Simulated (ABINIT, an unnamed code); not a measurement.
# Diamond (Fd-3m, 2 atoms a cell): one GW calculation in two programs, part 2 of 2

At matched settings, how closely do two programs agree for Diamond (Fd-3m, 2 atoms a cell)?

ABINIT 10.8.3.22 (patched build) and the unnamed code; LDA and many-body steps on it, plane waves. Known limits of the many-body steps: not at the basis limit; coarse k mesh.

So far. Step 3 (Screening, 6×6×6 mesh, 33 bands, screening to 141.5 eV): Local fields lower ε∞ by 6 %. On a Γ-centred mesh this coarse the value itself is usually too large, while a short band sum pulls it down. Step 4 (ABINIT, norm-conserving, Godby-Needs plasmon pole): The gap on the mesh goes from 4.16 eV to 5.52 eV, a correction of +1.36 eV.

### Step 6. ABINIT, norm-conserving, contour deformation

This step: G0W0 on LDA, plane waves, norm-conserving pseudopotentials.

File run.abi:

```
acell 3*1.0 Angstrom
rprim 
  -0.000000000000 1.783370000000 1.783370000000
  1.783370000000 -0.000000000000 1.783370000000
  1.783370000000 1.783370000000 0.000000000000
ntypat 1
znucl 6
natom 2
typat 1 1
xred 
  -0.000000000000 0.000000000000 0.000000000000
  0.250000000000 0.250000000000 0.250000000000
pp_dirpath "pseudos"
pseudos "C.upf"
ecut 37
ngkpt 6 6 6
nshiftk 1
shiftk 0 0 0
kptopt 1
chksymbreak 0
istwfk *1
occopt 1
irdwfk 1
optdriver 4
nband 33
gwcalctyp 2
ecutsigx 37
symsigma 1
nkptgw 2
kptgw 
  0.0000000000 0.0000000000 0.0000000000
  0.3333333333 0.3333333333 0.0000000000
bdgw 
  2 7
  3 6
ecuteps 5.2
irdscr 1
indata_prefix "in"
outdata_prefix "out"
tmpdata_prefix "tmp"
```

On the command line:

```console
abinit run.abi > log
```

Numbers of over 12 decimals in the logs are rounded to 6 here.

What it wrote:

```text
.Version 10.8.3.22 of ABINIT. v10.8.2 released Aug 2026.

 Symmetries : space group Fd -3 m (#227); Bravais cF (face-center cubic)
[... echo of the input left out ...]
== DATASET  1 ==================================================================
-   mpi_nproc: 1, omp_nthreads: -1 (-1 if OMP is not activated)

--- !DatasetInfo
iteration_state: {dtset: 1, }
dimensions: {natom: 2, nkpt: 16, mband: 33, nsppol: 1, nspinor: 1, nspden: 1, mpw: 869, }
cutoff_energies: {ecut:  37.0, pawecutdg:  -1.0, }
electrons: {nelect:   8.00000000E+00, charge:   0.00000000E+00, occopt:   1.00000000E+00, tsmear:   1.00000000E-02, }

 SIGMA: Calculation of the GW corrections

 Based on a program developped by R.W. Godby, V. Olevano, G. Onida, and L. Reining.
 Incorporated in ABINIT by V. Olevano, G.-M. Rignanese, and M. Torrent.
.Using double precision arithmetic ; gwpc =  8

[... cell and pseudopotentials left out ...]
--------------------------------------------------------------------------------

 ==== K-mesh for the wavefunctions ====
 Number of points in the irreducible wedge :    16
[... list of points left out ...]
 Together with 48 symmetry operations and time-reversal symmetry
 yields   216 points in the full Brillouin Zone.

 ==== Q-mesh for screening function ====
 Number of points in the irreducible wedge :    16
[... list of points left out ...]
 Together with 48 symmetry operations and time-reversal symmetry
 yields   216 points in the full Brillouin Zone.

 vcoul_init : cutoff-mode = AUXILIARY_FUNCTION
 q-points for optical limit:   1
     1)      0.000010    0.000020    0.000030
 setmesh: FFT mesh size selected  =    32x   32x   32
          total number of points  =        32768

 Number of electrons calculated from density =    8.0000; Expected =    8.0000
[...]
number of omega for Sigma on real axis              0
 max omega for Sigma on real axis  [eV]           0.00
 zcut for avoiding poles [eV]                     0.10

 EPSILON^-1 parameters (SCR file):
 dimension of the eps^-1 matrix on file             51
 dimension of the eps^-1 matrix used                51
 number of plane-waves for wavefunctions           869
 number of bands                                    33
 number of q-points in IBZ                          16
 number of frequencies                              24
 number of real frequencies                         16
 number of imag frequencies                          8

 matrix elements of self-energy operator (all in [eV])

 Perturbative Calculation

--- !SelfEnergy_ee
iteration_state: {dtset: 1, }
kpoint     : [   0.000,    0.000,    0.000, ]
spin       : 1
KS_gap     :    5.561
QP_gap     :    7.300
Delta_QP_KS:    1.739
data: !SigmaeeData |
     Band     E0 <VxcDFT>   SigX SigC(E0)      Z dSigC/dE  Sig(E)    E-E0       E
        2  10.035 -16.825 -19.311   1.966   0.828  -0.208 -17.255  -0.431   9.605
        2   0.000   0.000   0.000   0.000   0.000   0.000   0.000   0.000   0.000
        3  10.035 -16.825 -19.311   1.966   0.828  -0.208 -17.255  -0.431   9.605
[...]
--- !SelfEnergy_ee
iteration_state: {dtset: 1, }
kpoint     : [   0.333,    0.333,    0.000, ]
spin       : 1
KS_gap     :    9.488
QP_gap     :   11.201
Delta_QP_KS:    1.713
data: !SigmaeeData |
     Band     E0 <VxcDFT>   SigX SigC(E0)      Z dSigC/dE  Sig(E)    E-E0       E
[...]
6  17.756 -13.422  -7.015  -5.201   0.835  -0.197 -12.415   1.008  18.764
        6   0.000   0.000   0.000  -0.002   0.000   0.000  -0.001  -0.001  -0.001

== END DATASET(S) ==============================================================
================================================================================

 -outvars: echo values of variables after computation  --------
           etotal      0.0000000000E+00
            nband          33
             nkpt          16
          spgroup         227
 [... the other variables as echoed above ...]

 Calculation completed.
```

Numbers from this step:

```yaml
g0w0_gap_on_the_points_computed: 5.538 eV
starting_gap_on_the_mesh: 4.162 eV
k_of_the_valence_top: 0, 0, 0
k_of_the_conduction_bottom: 0.3333, 0.3333, 0
z_at_the_valence_top: 0.828
z_at_the_conduction_bottom: 0.838
least_direct_g0w0_gap_on_the_computed_points: 7.300 eV
```

Against G0W0 in ABINIT (6×6×6 mesh, 33 bands, screening to 141.5 eV, Godby-Needs plasmon pole), the gap moves by +0.019 eV.

### Step 7. The unnamed code, norm-conserving, Godby-Needs plasmon pole

This step: unnamed code; G0W0 on LDA, plane waves, norm-conserving pseudopotentials.

Now the one-shot GW correction: screening in the RPA, then the self-energy of the levels asked for.

File input.yaml:

```yaml
crystal:
  lattice:
    - [0.0, 1.78337, 1.78337]
    - [1.78337, 0.0, 1.78337]
    - [1.78337, 1.78337, 0.0]
  atoms:
    - { symbol: C, position: [0.0, 0.0, 0.0] }
    - { symbol: C, position: [0.25, 0.25, 0.25] }
kpoints:
  mp_grid: { grid: [6, 6, 6] }
hamiltonian:
  xc: lda
  pseudopotentials: { kind: nc, accuracy: standard }
scf:
  occupations: { method: fixed }
gw:
  n_empty_bands: 29
  ecut_chi: 141.5
  qp_bands: [v2, c2]
  qp_kpoints: [[0.0, 0.0, 0.0], [0.3333333333333, 0.3333333333333, 0.0]]
  screening: { model: godby_needs }
  pair_densities: pseudo
  plasmon_pole_fit_frequency: 31.1835
basis:
  ecutwfc: 1006.82
```

On the command line:

```console
dft run input.yaml --threads 1 --pin off --max-ram 1382MiB --backend cpu --events-out ev --progress --plain --runs-dir out
```

What it wrote:

```text
Warning: basis.ecutwfc = 1006.82 eV is below the records' recommended 1115.666836 eV, and the density's cutoff is lower with it unless basis.ecutrho_ratio is high enough to keep the records' density cutoff: compare with a run at a higher cutoff
Engine: dft, aarch64-unknown-linux-gnu
Pseudopotentials: kind: nc
Pseudopotential: C, nc, valence charge 4, recommended cutoff 1115.666836 eV (normal), C.nc.paw (PseudoDojo's, or run here from an input of PseudoDojo's; its table is named by hamiltonian.pseudopotentials.accuracy)
Functional definition: SPW92
  exchange = slater_x
  correlation = pw_c
Crystal: 2 atoms, lattice volume = 11.344 Å³
Basis set: ecut = 1006.82 eV, 869 PW (Γ)
Bands: 8, of which v1, the nominal top of the filled ones, is band 4 counted from 1 (3 counted from 0)
Symmetry: 48 space group operations
Space group: Fd-3m (ITA 227), of the structure as read, at distance tolerance 2.2e-5 Å
k-points: 16 of 216
Non-local potential: C, projectors of the file, l = 0: 2, l = 1: 2
Initial density: superposition of atomic densities (chi_scale 0.1, normalization cell)
Initial wavefunctions: pseudopotential atomic-orbital guess
Functional: x = slater, c = lda
SCF iter   1: F=—  HF=-329.022996 eV  |F-HF|=—  |Δ(HF+E_count)|=         —  Δρ=1.44e-1  dr2=1.69e0  ethr=3.10e-3  ⟨swp⟩=5.0  Hψ=835  notcnv=0  defer=26
preconditioner: auto → none  [insulator: Δε(μ)=4.970 eV  Ē_g=19.575 eV  n_scr=0 (ndim 8)  ℏωp=31.2 eV  f_vac=0.000  ε∞_Penn≈3.5]
SCF iter   2: F=—  HF=-328.349064 eV  |F-HF|=—  |Δ(HF+E_count)|=   6.74e-1  Δρ=5.42e-2  dr2=2.13e-1  ethr=3.10e-3  ⟨swp⟩=2.6  Hψ=350  notcnv=0  defer=24
SCF iter   3: F=—  HF=-328.264718 eV  |F-HF|=—  |Δ(HF+E_count)|=   8.43e-2  Δρ=5.93e-3  dr2=1.16e-3  ethr=2.67e-3  ⟨swp⟩=3.5  Hψ=244  notcnv=0  defer=29
SCF iter   4: F=—  HF=-328.264538 eV  |F-HF|=—  |Δ(HF+E_count)|=   1.80e-4  Δρ=1.33e-4  dr2=5.32e-7  ethr=1.45e-5  ⟨swp⟩=2.1  Hψ=163  notcnv=0  defer=30
SCF iter   5: F=-328.264542 eV  HF=-328.264542 eV  |F-HF|=1.06e-8  |Δ(HF+E_count)|=   3.74e-6  Δρ=6.21e-5  dr2=9.20e-8  ethr=1.25e-9  ⟨swp⟩=6.2  Hψ=642  notcnv=0
SCF 1 converged in 5 iterations: F = -328.264542 eV  dr2 = 9.20e-8
NSCF: frozen V_eff on 16 k-points
G₀W₀ screening: q 1/16
[... further progress lines ...]
NSCF: frozen V_eff on 1 k-points
NSCF: frozen V_eff on 1 k-points
SCF converged after 5 iterations
Free energy (F): -328.264542 eV
Harris-Foulkes:  -328.264542 eV  (|F-HF|=1.06e-8)
Internal energy: -328.264542 eV  (E = F + TS)
E sigma→0 (E₀):  -328.264542 eV
Fermi energy:    13.132010 eV
--- Per-component energies (eV) ---
  E_band       = 33.676843
  E_kinetic    = 232.017452
  E_local      = -102.669621  (includes V_loc(G=0)·N_el)
  E_nonlocal   = -17.813176
  E_hartree    = 26.056231
  E_xc         = -117.894064
  E_vxc        = -129.970627  (∫ρ·V_xc dr)
  E_ewald      = -347.961363
  E_smearing   = -0.000000  (= −TS)
  E_closure    = -0.000000  (closes the sum)
  Σ components = -328.264542   (vs F -328.264542, Δ=0.00e0)
--- Band table (eV; the first three rows and the last of 16) ---
  k-point 0: bands = ["-8.2177", "13.1320", "13.1320", "13.1320", "18.6919", "18.6919", "18.6919", "26.6491"]
  k-point 1: bands = ["-7.4517", "9.4041", "12.1071", "12.1071", "20.0291", "20.0291", "20.5375", "27.1619"]
  k-point 2: bands = ["-5.2001", "3.8075", "10.8079", "10.8079", "21.3709", "21.3709", "21.8367", "28.1847"]
  k-point 15: bands = ["1.0638", "1.0638", "5.2807", "5.2807", "21.3158", "21.3158", "27.5516", "27.5516"]
--- G₀W₀: ω_p = 31.1835 eV, 216 q-points, 29 empty bands' worth ---
  eigenvalues of the whole cell's RPA ε∞ on this k-mesh (on a slab, of 1 + 4πα/V) = 5.8483, 5.8483, 5.8483; static W/v taken at q = 0 is 0.170990
  GN-PPA: 76164/408299 pairs with Re ω̃² < 0 across q-mesh
  bands read: the sum over 33 bands ends inside a degenerate multiplet in 4 slots, whose members it reads at an even weight; the widest, k=1: bands 33 to 34 (counted from 1) at 1/2 each
    ik  band        ε_KS         Σx   Σc(E_QP)       V_xc       Z   E_QP_lin       E_QP  E_QP is
     0     3     13.1320   -19.3543     2.0694   -16.8242  0.8312    12.6708    12.6714  root
     0     4     13.1320   -19.3543     2.0694   -16.8242  0.8312    12.6708    12.6714  root
     0     5     18.6919    -9.4873    -4.8388   -15.6204  0.8322    19.9915    19.9861  root
     0     6     18.6919    -9.4873    -4.8388   -15.6204  0.8322    19.9915    19.9861  root
     9     3      7.8048   -20.3675     3.6140   -15.9439  0.8181     6.9918     6.9952  root
     9     4      7.8048   -20.3675     3.6140   -15.9439  0.8181     6.9918     6.9952  root
     9     5     17.2921    -8.8111    -4.6662   -14.4118  0.8405    18.2292    18.2266  root
     9     6     20.8503    -7.0152    -5.4129   -13.4217  0.8413    21.8474    21.8438  root
```

Run time: 3.1 s. Hardware: 1 thread; peak memory 0.24 GiB.

In the SCF lines HF is the Harris–Foulkes energy and dr2 the Hartree energy of the density residual, in eV; the loop may stop once dr2 is under the threshold and the program's other checks hold. Hψ counts applications of the Hamiltonian.

This step gave:

| Quantity | Value |
| --- | --- |
| G0W0 gap on the points computed | 5.555 eV |
| starting gap on the mesh | 4.160 eV |
| Z at the valence top | 0.8312 |
| Z at the conduction bottom | 0.8405 |
| k of the valence top | 0, 0, 0 |
| k of the conduction bottom | 0, 0.3333, 0.3333 |
| gap by the linearised equation | 5.558 eV |

Against G0W0 in ABINIT (6×6×6 mesh, 33 bands, screening to 141.5 eV, Godby-Needs plasmon pole), the gap moves by +0.036 eV.

### Step 8. The unnamed code, PAW, contour deformation

This step: G0W0 on LDA, plane waves, PAW.

input.yaml, the sections that differ from step 7:

```yaml
hamiltonian:
  xc: lda
gw:
  n_empty_bands: 29
  ecut_chi: 141.5
  qp_bands: [v2, c2]
  qp_kpoints: [[0.0, 0.0, 0.0], [0.3333333333333, 0.3333333333333, 0.0]]
  screening: { model: contour_deformation }
# crystal, kpoints, scf: as in step 7
# basis: removed
```

What it wrote:

```text
[...]
Crystal: 2 atoms, lattice volume = 11.344 Å³
Basis set: ecut = 420 eV, 229 PW (Γ)
Bands: 8, of which v1, the nominal top of the filled ones, is band 4 counted from 1 (3 counted from 0)
Symmetry: 48 space group operations
[...]
k-points: 16 of 216
[...]
SCF iter   1: F=—  HF=-485.962790 eV  |F-HF|=—  |Δ(HF+E_count)|=         —  Δρ=7.08e-3  dr2=1.90e-3  ethr=1.77e-3  ⟨swp⟩=3.9  Hψ=761  notcnv=0  defer=22
[...]
SCF iter   6: F=-485.962093 eV  HF=-485.962093 eV  |F-HF|=3.47e-12  |Δ(HF+E_count)|=  1.73e-10  Δρ=4.08e-7  dr2=7.54e-12  ethr=6.50e-12  ⟨swp⟩=2.4  Hψ=588  notcnv=0
SCF 1 converged in 6 iterations: F = -485.962093 eV  dr2 = 7.54e-12
[...]
NSCF: frozen V_eff on 16 k-points
G₀W₀ screening: q 1/16
[... further progress lines ...]
[...]
SCF converged after 6 iterations
Free energy (F): -485.962093 eV
[...]
Internal energy: -485.962093 eV  (E = F + TS)
E sigma→0 (E₀):  -485.962093 eV
Fermi energy:    13.065502 eV
[...]
--- Band table (eV; the first three rows and the last of 16) ---
[...]
--- G₀W₀: contour deformation, 6 samples at zero and on the imaginary axis and 1 off it, 216 q-points, 29 empty bands' worth ---
[...]
0     3     13.0655   -20.1613     1.9657   -17.9983  0.8275    12.8682    12.8683  root
     0     4     13.0655   -20.1613     1.9657   -17.9983  0.8275    12.8682    12.8683  root
     0     5     18.6039   -10.2266    -4.9506   -16.6972  0.8278    20.1346    20.1239  root
     0     6     18.6039   -10.2266    -4.9506   -16.6972  0.8278    20.1346    20.1239  root
     9     3      7.7520   -20.9605     3.5270   -16.8383  0.8079     7.1546     7.1568  root
     9     4      7.7520   -20.9605     3.5270   -16.8383  0.8079     7.1546     7.1568  root
     9     5     17.1906    -9.7494    -4.7099   -15.5412  0.8376    18.2774    18.2725  root
     9     6     20.7266    -7.8608    -5.4299   -14.3770  0.8359    21.8196    21.8130  root
```

Wall time 1.4 s (1 thread); peak memory 0.23 GiB.

This step gave:

| Property | Result |
| --- | --- |
| G0W0 gap on the points computed | 5.404 eV |
| starting gap on the mesh | 4.125 eV |
| Z at the valence top | 0.8275 |
| Z at the conduction bottom | 0.8376 |
| k of the valence top | 0, 0, 0 |
| k of the conduction bottom | 0, 0.3333, 0.3333 |
| gap by the linearised equation | 5.409 eV |

Against G0W0 in ABINIT (6×6×6 mesh, 33 bands, screening to 141.5 eV, contour deformation), the gap moves by −0.134 eV.

### Step 9. The unnamed code, norm-conserving, contour deformation

This step: G0W0 on LDA, plane waves, norm-conserving pseudopotentials.

Edit input.yaml of step 8 so:

```diff
@@ -12,2 +12,3 @@
   xc: lda
+  pseudopotentials: { kind: nc, accuracy: standard }
 scf:
@@ -20 +21,4 @@
   screening: { model: contour_deformation }
+  pair_densities: pseudo
+basis:
+  ecutwfc: 1006.82
```

What it wrote:

```text
[...]
Crystal: 2 atoms, lattice volume = 11.344 Å³
Basis set: ecut = 1006.82 eV, 869 PW (Γ)
Bands: 8, of which v1, the nominal top of the filled ones, is band 4 counted from 1 (3 counted from 0)
Symmetry: 48 space group operations
[...]
k-points: 16 of 216
[...]
0     5     18.6919    -9.4873    -4.8641   -15.6204  0.8277    19.9682    19.9609  root
     0     6     18.6919    -9.4873    -4.8641   -15.6204  0.8277    19.9682    19.9609  root
     9     3      7.8048   -20.3675     3.6012   -15.9439  0.8078     6.9780     6.9824  root
     9     4      7.8048   -20.3675     3.6012   -15.9439  0.8078     6.9780     6.9824  root
     9     5     17.2921    -8.8111    -4.6814   -14.4118  0.8370    18.2149    18.2114  root
     9     6     20.8503    -7.0152    -5.4298   -13.4217  0.8351    21.8323    21.8270  root
[key lines of the parts left out:]
SCF converged after 5 iterations
Free energy (F): -328.264542 eV
Fermi energy:    13.132010 eV
```

Wall time 3.1 s (1 thread); peak memory 0.23 GiB.

Numbers from this step:

```
G0W0 gap on the points computed : 5.573 eV
starting gap on the mesh        : 4.160 eV
k of the valence top            : 0, 0, 0
k of the conduction bottom      : 0, 0.3333, 0.3333
gap by the linearised equation  : 5.577 eV
```

Against G0W0 in ABINIT (6×6×6 mesh, 33 bands, screening to 141.5 eV, contour deformation), the gap moves by +0.035 eV.

### Step 10. The runs together

Times are wall times on the hardware named with each run, good to a factor of about two. A run's time includes the screening step that it read.

| run | mesh | bands | screening cutoff (eV) | DFT gap (eV) | gap on the mesh (eV) | direct (eV) | ε∞ used | time |
| --- | --- | --- | --- | --- | --- | --- | --- | --- |
| ABINIT, norm-conserving, Godby-Needs plasmon pole | 6×6×6 | 33 | 141.5 | 4.162 | 5.519 | 7.289 | 5.85 | - |
| ABINIT, norm-conserving, contour deformation | 6×6×6 | 33 | 141.5 | 4.162 | 5.538 | 7.300 | 5.86 | - |
| unnamed code, norm-conserving, Godby-Needs plasmon pole | 6×6×6 | 33 | 141.5 | 4.160 | 5.555 | - | 5.85 | 3.1 s |
| unnamed code, PAW, contour deformation | 6×6×6 | 33 | 141.5 | 4.125 | 5.404 | - | 5.92 | 1.4 s |
| unnamed code, norm-conserving, contour deformation | 6×6×6 | 33 | 141.5 | 4.160 | 5.573 | - | 5.85 | 3.1 s |

### Step 11. Outcome

| Item | Value |
| --- | --- |
| ABINIT, norm-conserving, Godby-Needs plasmon pole | 5.519 eV |
| ABINIT, norm-conserving, contour deformation | 5.538 eV |
| unnamed code, norm-conserving, Godby-Needs plasmon pole | 5.555 eV |
| unnamed code, PAW, contour deformation | 5.404 eV |
| unnamed code, norm-conserving, contour deformation | 5.573 eV |
| known limits | not at the basis limit; coarse k mesh |

In words: unnamed code, norm-conserving, Godby-Needs plasmon pole lies +0.036 eV from ABINIT, norm-conserving, Godby-Needs plasmon pole; the starts differ by −0.002 eV and the shifts by +0.038 eV. The unnamed code, PAW, contour deformation lies −0.134 eV from ABINIT, norm-conserving, contour deformation; the starts differ by −0.037 eV and the shifts by −0.097 eV. The unnamed code solves the quasiparticle equation for its root while ABINIT linearises it; linearised, the unnamed code gives 5.409 eV, −0.129 eV from ABINIT. The unnamed code, norm-conserving, contour deformation lies +0.035 eV from ABINIT, norm-conserving, contour deformation; the starts differ by −0.002 eV and the shifts by +0.037 eV. The unnamed code solves the quasiparticle equation for its root while ABINIT linearises it; linearised, the unnamed code gives 5.577 eV, +0.039 eV from ABINIT. Rows with PAW differ in potentials and in the treatment of core-valence exchange; only pairs with norm-conserving files and the same frequency model test the programs themselves. The unnamed code builds its density on the GW mesh itself and its time holds the whole chain; ABINIT read a density from a denser mesh. Bands and cutoff are finite, so the gap is not at the basis limit. The miss can reach some tenths of an eV and take either sign; the mesh is an error of its own. In the G0W0 runs levels were corrected at 2 k points alone, so a gap called «on the mesh» is the least over those, and an edge elsewhere would be missed. The 6×6×6 mesh is coarse for this cell (its supercell is 15 Å along the shortest edge). The RPA ε∞ on it, from the LDA start, is 5.85; such meshes misread the long-range screening, most where the gap is narrow.

[Paths, hosts, dates, memory and timing lines, banners, echoed tables and standing remarks are left out of the program output.]

[Logs are printed without paths, hosts, clocks, repeated set-up lines and the standing remarks that a program may print on its own settings, such as how far it seeks lower states.]

[Runs of the session that timed out or met a known fault of the program may be left out.]

[Hosts, paths, dates, database ids (printed as entryN), source tags and the programs' standing remarks are cut or masked in the printed files.]

[G0W0 gaps are taken among the corrected bands and points alone; a level outside them can change the order at an edge.]

[Where the unnamed code stands beside ABINIT at settings called matched, ABINIT's density can come from a denser mesh and the files from another edition; pairs whose starting gaps differed by over 0.03 eV were left out, so agreement reads better than it is.]
